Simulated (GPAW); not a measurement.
# O K ELNES/XANES of MnH2O2 (Cm) from DFT, part 2 of 4

How do site, polarisation and core hole shape the O K edge of MnH2O2 (Cm)?

GPAW 26.7.0; X-ray absorption from dipole matrix elements to empty bands, plane-wave PAW LDA+U.

So far. Step 2 (Ground state of the crystal): The mesh shows a gap of 1.67 eV, so the hole is first treated in a charged cell, without the excited electron. Step 3 (Spectrum without a core hole, O atom 2): Main maxima below 24 eV (height): 3.7 eV (1.42), 7.4 eV (2.25) and 21.9 eV (1.06). A K edge sees empty p states; the first features are O p mixed into the empty d states of the Mn neighbours, and the broad ones above probably into the cations' higher empty bands.

### 4. Spectrum without a core hole, O atom 3

Without a hole the spectrum is the empty density of states of the right symmetry on the absorber, weighted by matrix elements. It needs only the small cell and serves as the baseline. The data set with a hole of occupation 0 only carries the core orbital.

The absorber has 1 H at 0.97 Å and 3 Mn at 2.19 Å (distorted tetrahedral, site symmetry m).

xas.py

```python
import numpy as np
from ase import Atoms
from ase.parallel import parprint, paropen
from gpaw import GPAW, PW, FermiDirac, Mixer, MixerDif, setup_paths
from gpaw.test import gen
setup_paths.insert(0, '.')
gen('O', name='nch1s', xcname='LDA', corehole=(1, 0, 0), write_xml=True)
from gpaw.mpi import world
world.barrier()

atoms = Atoms('MnO2H2',
    cell=[[2.87055645, -1.65858663, 0],
     [2.87055645, 1.65858663, 0],
     [-0.00866759, 0, 4.62648823]],
    scaled_positions=[[0.91289782, 0.91289782, 0.02225726],
     [0.2454061, 0.2454061, 0.79023397],
     [0.57925873, 0.57925873, 0.25387189],
     [0.24433749, 0.24433749, 0.58113254],
     [0.57868567, 0.57868567, 0.46290034]],
    magmoms=[4.0, 0.0, 0.0, 0.0, 0.0],
    pbc=True)
atoms.calc = calc = GPAW(legacy_gpaw=True, mode=PW(500, force_complex_dtype=True), xc='LDA', setups={'Mn': ':d,5', 2: 'nch1s'},
    kpts={'size': (9, 9, 6), 'gamma': True}, occupations=FermiDirac(0.02),
    charge=0, mixer=MixerDif(0.05, 8, 50), maxiter=150,
    convergence={'density': 0.0001, 'eigenstates': 1e-6}, txt='scf.txt')
energy = atoms.get_potential_energy() + calc.get_reference_energy()
ef = calc.get_fermi_level()
out = dict(energy=energy, fermi=ef, forces=atoms.get_forces().tolist(), magmoms=atoms.get_magnetic_moments().tolist())
parprint(f'all-electron energy {energy:.4f} eV, Fermi level {ef:.4f} eV')
ev = np.array([[calc.get_eigenvalues(k, s) for k in range(len(calc.get_ibz_k_points()))] for s in range(calc.get_number_of_spins())])
out['homo'], out['lumo'], out['counts'] = ev[ev < ef].max(), ev[ev > ef].min(), sorted(set((ev < ef).sum((0, 2)).tolist()))
out['filled'] = (ev[:, 0] < ef).sum(1).tolist()

from ase.units import Ha
from gpaw.xas import dipole_matrix_elements
nb = int(calc.get_number_of_electrons() / 2) + 35
top = nb
nscf = calc.fixed_density(kpts={'size': (5, 5, 3), 'gamma': True},
    convergence={'eigenstates': 1.0}, txt='nscf.txt')
nscf.diagonalize_full_hamiltonian(nbands=nb)
cell = atoms.cell.array
ops = [cell.T @ U.T @ np.linalg.inv(cell.T) for U in nscf.wfs.kd.symmetry.op_scc]
filled = [17, 12]  # bands filled in the ground state, by spin
E = np.arange(-25, 34, 0.1)
fwhm = np.interp(E, [4, 25], [0.9, 3.5])
Y, X, zero, highest = 0, 0, 1e9, 1e9
for spin in range(nscf.get_number_of_spins()):
    wfs = nscf.wfs
    mine = wfs.bd.get_slice()  # this rank's bands
    A = dipole_matrix_elements(wfs.setups[2])
    eps = np.zeros((wfs.kd.nibzkpts, nb))
    d = np.zeros((3, A.shape[1], wfs.kd.nibzkpts, nb), complex)
    for kpt in wfs.kpt_u:
        if kpt.s == spin and 2 in kpt.P_ani:
            eps[kpt.k, mine] = kpt.eps_n * Ha
            d[:, :, kpt.k, mine] = (kpt.weight * wfs.nspins / 2) ** 0.5 * np.inner(A, kpt.P_ani[2])
    world.sum(eps)
    world.sum(d)
    T = np.einsum('amkn,bmkn->abkn', d, d.conj()).real
    T = sum(np.einsum('ai,ijkn,bj->abkn', R, T, R) for R in ops) / len(ops)
    empty = np.ones_like(eps, bool) & (np.arange(nb) >= filled[spin])
    zero, highest = min(zero, eps[empty].min()), min(highest, eps[:, top - 1].min())
    lines = [(eps, T, empty)] if spin == 0 else lines + [(eps, T, empty)]
for eps, T, empty in lines:
    f = np.einsum('aakn->akn', T).reshape(3, -1)
    x = eps.ravel() - zero
    w = np.interp(x, E, fwhm) / 2.35482
    g = np.exp(-0.5 * ((E[:, None] - x) / w) ** 2) / (w * (2 * np.pi) ** 0.5)
    Y = Y + (f * empty.ravel()) @ g.T
    X = X + (f * ~empty.ravel()) @ g.T
out.update(E=E.round(2).tolist(), xas=Y.tolist(), xes=X.tolist(), zero=zero, valid=highest - zero, nk=len(eps), nb=nb)
for i in range(0, len(E), 10):
    parprint(f'{E[i]:7.2f}', *(f'{v:10.3e}' for v in Y[:, i]))
import json
with paropen('out.json', 'w') as f:
    json.dump(out, f)
```

Started as:

```console
$ OMP_NUM_THREADS=1 mpirun -n 4 gpaw python xas.py
```

Numbers of over 12 decimals in the logs are rounded to 6 here.

The log of the run:

```text
Input parameters:
  convergence: {density: 0.0001,
                eigenstates: 1e-06}
  kpts: {gamma: True,
         size: (9, 9, 6)}
  maxiter: 150
  mixer: {backend: pulay,
          beta: 0.05,
          method: difference,
          nmaxold: 8,
          weight: 50}
  mode: {ecut: 500.0,
         force_complex_dtype: True,
         name: pw}
  occupations: {fixmagmom: False,
                name: fermi-dirac,
[...]
2s:      -0.872866    -0.873954
2p:      -0.337925    -0.341740
*d:                    0.050276
*f:                    0.077289
-------------------------------
all-electron energy -35569.0440 eV, Fermi level 3.8753 eV
 -25.00 2.096e-251 1.837e-251 3.864e-252
 -24.00 1.142e-241 1.005e-241 2.197e-242
 -23.00 3.960e-232 3.504e-232 7.976e-233
 -22.00 8.747e-223 7.774e-223 1.850e-223
[...]
32.00  1.148e-04  1.151e-04  1.308e-04
  33.00  1.161e-04  1.164e-04  1.610e-04
[key lines of the parts left out:]
Converged after 14 iterations.
Dipole moment: (3.293302, -0.000000, -1.794594) |e|*Ang
Free energy:    -33.498004
Fermi level: 3.87532
```

Elapsed: 63 s, on 4 MPI ranks of Intel Xeon Platinum 8488C (Sapphire Rapids), shared host; peak memory 0.41 GiB.

The O K spectrum, O atom 3, no core hole (energy from the lowest empty level; intensity scaled to a mean of 1 over the first 20 eV; polarised curves are means over the symmetry-equivalent atoms):

| E (eV) | isotropic | ε ∥ x | ε ∥ z |
| --- | --- | --- | --- |
| -2.0 | 0.00 | 0.00 | 0.00 |
| -1.5 | 0.00 | 0.00 | 0.00 |
| -1.0 | 0.00 | 0.00 | 0.00 |
| -0.5 | 0.00 | 0.00 | 0.00 |
| 0.0 | 0.00 | 0.00 | 0.01 |
| 0.5 | 0.01 | 0.00 | 0.02 |
| 1.0 | 0.07 | 0.06 | 0.08 |
| 1.5 | 0.22 | 0.22 | 0.23 |
| 2.0 | 0.34 | 0.28 | 0.48 |
| 2.5 | 0.47 | 0.37 | 0.68 |
| 3.0 | 0.65 | 0.71 | 0.54 |
| 3.5 | 1.28 | 1.46 | 0.91 |
| 4.0 | 1.26 | 1.39 | 1.00 |
| 4.5 | 0.87 | 0.89 | 0.83 |
| 5.0 | 1.36 | 1.37 | 1.31 |
| 5.5 | 1.84 | 1.95 | 1.61 |
| 6.0 | 1.98 | 2.00 | 1.93 |
| 6.5 | 2.02 | 1.89 | 2.26 |
| 7.0 | 2.15 | 1.92 | 2.59 |
| 7.5 | 2.24 | 1.91 | 2.91 |
| 8.0 | 2.07 | 1.64 | 2.96 |
| 8.5 | 1.86 | 1.39 | 2.82 |
| 9.0 | 1.66 | 1.23 | 2.53 |
| 9.5 | 1.50 | 1.11 | 2.28 |
| 10.0 | 1.40 | 1.03 | 2.15 |
| 10.5 | 1.27 | 0.91 | 1.99 |
| 11.0 | 1.10 | 0.78 | 1.72 |
| 11.5 | 0.94 | 0.73 | 1.36 |
| 12.0 | 0.86 | 0.80 | 0.99 |
| 12.5 | 0.85 | 0.93 | 0.68 |
| 13.0 | 0.86 | 1.05 | 0.46 |
| 13.5 | 0.83 | 1.07 | 0.34 |
| 14.0 | 0.75 | 0.98 | 0.28 |
| 14.5 | 0.65 | 0.83 | 0.28 |
| 15.0 | 0.56 | 0.68 | 0.32 |
| 15.5 | 0.50 | 0.55 | 0.39 |
| 16.0 | 0.48 | 0.48 | 0.48 |
| 16.5 | 0.50 | 0.45 | 0.60 |
| 17.0 | 0.55 | 0.46 | 0.72 |
| 17.5 | 0.60 | 0.48 | 0.85 |
| 18.0 | 0.65 | 0.48 | 0.99 |
| 18.5 | 0.70 | 0.48 | 1.14 |
| 19.0 | 0.75 | 0.47 | 1.29 |
| 19.5 | 0.81 | 0.48 | 1.44 |
| 20.0 | 0.88 | 0.53 | 1.57 |
| 20.5 | 0.95 | 0.60 | 1.65 |
| 21.0 | 1.01 | 0.69 | 1.66 |
| 21.5 | 1.05 | 0.78 | 1.59 |
| 22.0 | 1.06 | 0.86 | 1.46 |
| 22.5 | 1.04 | 0.92 | 1.28 |
| 23.0 | 1.01 | 0.97 | 1.09 |
| 23.5 | 0.97 | 1.01 | 0.90 |
| 24.0 | 0.94 | 1.04 | 0.74 |
| 24.5 | 0.91 | 1.05 | 0.62 |
| 25.0 | 0.89 | 1.06 | 0.56 |
| 25.5 | 0.89 | 1.06 | 0.54 |
| 26.0 | 0.89 | 1.06 | 0.55 |
| 26.5 | 0.89 | 1.06 | 0.58 |
| 27.0 | 0.89 | 1.03 | 0.60 |
| 27.5 | 0.87 | 0.99 | 0.62 |
| 28.0 | 0.83 | 0.94 | 0.62 |
| 28.5 | 0.78 | 0.87 | 0.61 |
| 29.0 | 0.73 | 0.80 | 0.59 |
| 29.5 | 0.69 | 0.74 | 0.58 |
| 30.0 | 0.66 | 0.70 | 0.58 |
| 30.5 | 0.65 | 0.68 | 0.59 |
| 31.0 | 0.66 | 0.67 | 0.63 |
| 31.5 | 0.68 | 0.67 | 0.69 |
| 32.0 | 0.71 | 0.68 | 0.77 |

Main maxima below 24 eV (height): 3.7 eV (1.42), 7.4 eV (2.25) and 21.9 eV (1.06). 

The same matrix elements for filled bands give the O K emission of O atom 3 (ground-state approximation; energy from the lowest empty level, largest value 1):

| E (eV) | emission |
| --- | --- |
| -24.00 | 0.00 |
| -23.25 | 0.00 |
| -22.50 | 0.00 |
| -21.75 | 0.00 |
| -21.00 | 0.02 |
| -20.25 | 0.03 |
| -19.50 | 0.00 |
| -18.75 | 0.00 |
| -18.00 | 0.00 |
| -17.25 | 0.00 |
| -16.50 | 0.00 |
| -15.75 | 0.00 |
| -15.00 | 0.00 |
| -14.25 | 0.00 |
| -13.50 | 0.00 |
| -12.75 | 0.00 |
| -12.00 | 0.00 |
| -11.25 | 0.00 |
| -10.50 | 0.02 |
| -9.75 | 0.17 |
| -9.00 | 0.50 |
| -8.25 | 0.40 |
| -7.50 | 0.21 |
| -6.75 | 0.34 |
| -6.00 | 0.46 |
| -5.25 | 0.87 |
| -4.50 | 0.94 |
| -3.75 | 0.50 |
| -3.00 | 0.18 |
| -2.25 | 0.26 |
| -1.50 | 0.10 |
| -0.75 | 0.00 |
| 0.00 | 0.00 |
| 0.75 | 0.00 |
| 1.50 | 0.00 |
| 2.25 | 0.00 |
| 3.00 | 0.00 |

Emission maxima: -8.8 eV (0.53), -4.8 eV (1.00) and -2.4 eV (0.26).

### 5. Supercell without a hole, the energy reference

The photon energy needs a difference of total energies, so the cell and mesh of the coming hole run are first run without a hole.

scf.py

```python
import numpy as np
from ase import Atoms
from ase.parallel import parprint, paropen
from gpaw import GPAW, PW, FermiDirac, Mixer, MixerDif, setup_paths
from gpaw.test import gen
setup_paths.insert(0, '.')
gen('O', name='nch1s', xcname='LDA', corehole=(1, 0, 0), write_xml=True)
from gpaw.mpi import world
world.barrier()

atoms = Atoms('Mn3O6H6',
    cell=[[2.86188886, -1.65858663, 4.62648823],
     [-0.00866759, 3.31717326, 4.62648823],
     [-2.87922404, -1.65858663, 4.62648823]],
    scaled_positions=[[0.92031691, 0.00741909, 0.09452127],
     [0.25365024, 0.34075242, 0.4278546],
     [0.58698357, 0.67408575, 0.76118793],
     [0.50881742, 0.26341132, 0.01800522],
     [0.84215076, 0.59674466, 0.35133856],
     [0.17548409, 0.93007799, 0.68467189],
     [0.66388269, 0.08462396, 0.50536523],
     [0.99721603, 0.4179573, 0.83869857],
     [0.33054936, 0.75129063, 0.1720319],
     [0.43804834, 0.19371085, 0.94937336],
     [0.77138167, 0.52704418, 0.28270669],
     [0.104715, 0.86037751, 0.61604002],
     [0.73298578, 0.15430011, 0.57561444],
     [0.06631912, 0.48763345, 0.90894778],
     [0.39965245, 0.82096678, 0.24228111]],
    magmoms=[4.0, 4.0, 4.0, 0.0, 0.0, 0.0, 0.0, 0.0, 0.0, 0.0, 0.0, 0.0, 0.0, 0.0, 0.0],
    pbc=True)
atoms.calc = calc = GPAW(legacy_gpaw=True, mode=PW(500, force_complex_dtype=True), xc='LDA', setups={'Mn': ':d,5', 3: 'nch1s'},
    kpts={'size': (3, 3, 3), 'gamma': True}, occupations=FermiDirac(0.02),
    charge=0, mixer=MixerDif(0.05, 8, 50), maxiter=150,
    convergence={'density': 0.0001, 'eigenstates': 1e-6}, txt='scf.txt')
energy = atoms.get_potential_energy() + calc.get_reference_energy()
ef = calc.get_fermi_level()
out = dict(energy=energy, fermi=ef, forces=atoms.get_forces().tolist(), magmoms=atoms.get_magnetic_moments().tolist())
parprint(f'all-electron energy {energy:.4f} eV, Fermi level {ef:.4f} eV')
ev = np.array([[calc.get_eigenvalues(k, s) for k in range(len(calc.get_ibz_k_points()))] for s in range(calc.get_number_of_spins())])
out['homo'], out['lumo'], out['counts'] = ev[ev < ef].max(), ev[ev > ef].min(), sorted(set((ev < ef).sum((0, 2)).tolist()))
out['filled'] = (ev[:, 0] < ef).sum(1).tolist()
import json
with paropen('out.json', 'w') as f:
    json.dump(out, f)
```

Started as:

```console
$ OMP_NUM_THREADS=1 mpirun -n 4 gpaw python scf.py
```

The log of the run:

```text
Input parameters:
  convergence: {density: 0.0001,
                eigenstates: 1e-06}
  kpts: {gamma: True,
         size: (3, 3, 3)}
  maxiter: 150
  mixer: {backend: pulay,
          beta: 0.05,
          method: difference,
          nmaxold: 8,
          weight: 50}
  mode: {ecut: 500.0,
         force_complex_dtype: True,
         name: pw}
  occupations: {fixmagmom: False,
                name: fermi-dirac,
[...]
2s(2) :    -0.872866     1.079797
*s    :     0.127134
2p(4) :    -0.337925     0.876472
*p    :     0.662075
*d    :     0.000000
--------------------------------

Diagonalizing with gridspacing h=0.050

state   all-electron     PAW
-------------------------------
2s:      -0.872866    -0.873954
2p:      -0.337925    -0.341740
*d:                    0.050276
*f:                    0.077289
-------------------------------
all-electron energy -106707.1281 eV, Fermi level 4.1283 eV
[key lines of the parts left out:]
Converged after 14 iterations.
Dipole moment: (4.550539, 1.005353, -1.241747) |e|*Ang
Free energy:   -100.490026
Fermi level: 4.12830
```

Run time: 38 s. Hardware: 4 MPI ranks; peak memory 0.36 GiB; 2.5 min of CPU time.

Reference energy: -106707.128 eV with the cores included.

[end of part 2 of 4]

[Banner, clock and machine lines of the logs are left out without a mark of their own.]

[Logs are printed without paths, hosts, clocks, repeated set-up lines and the standing remarks that a program may print on its own settings, such as how far it seeks lower states.]

[Hosts, paths, dates, database ids (printed as entryN), source tags and the programs' standing remarks are cut or masked in the printed files.]

[Lists of maxima count a maximum above −3 eV only where it reaches 4 % of the highest in the window and stands out from its surroundings by 2 % of it (1.5 % where it reaches 55 %); shoulders and weaker maxima are passed over, and of the rest the first, up to two pre-edge ones and the few strongest are named.]
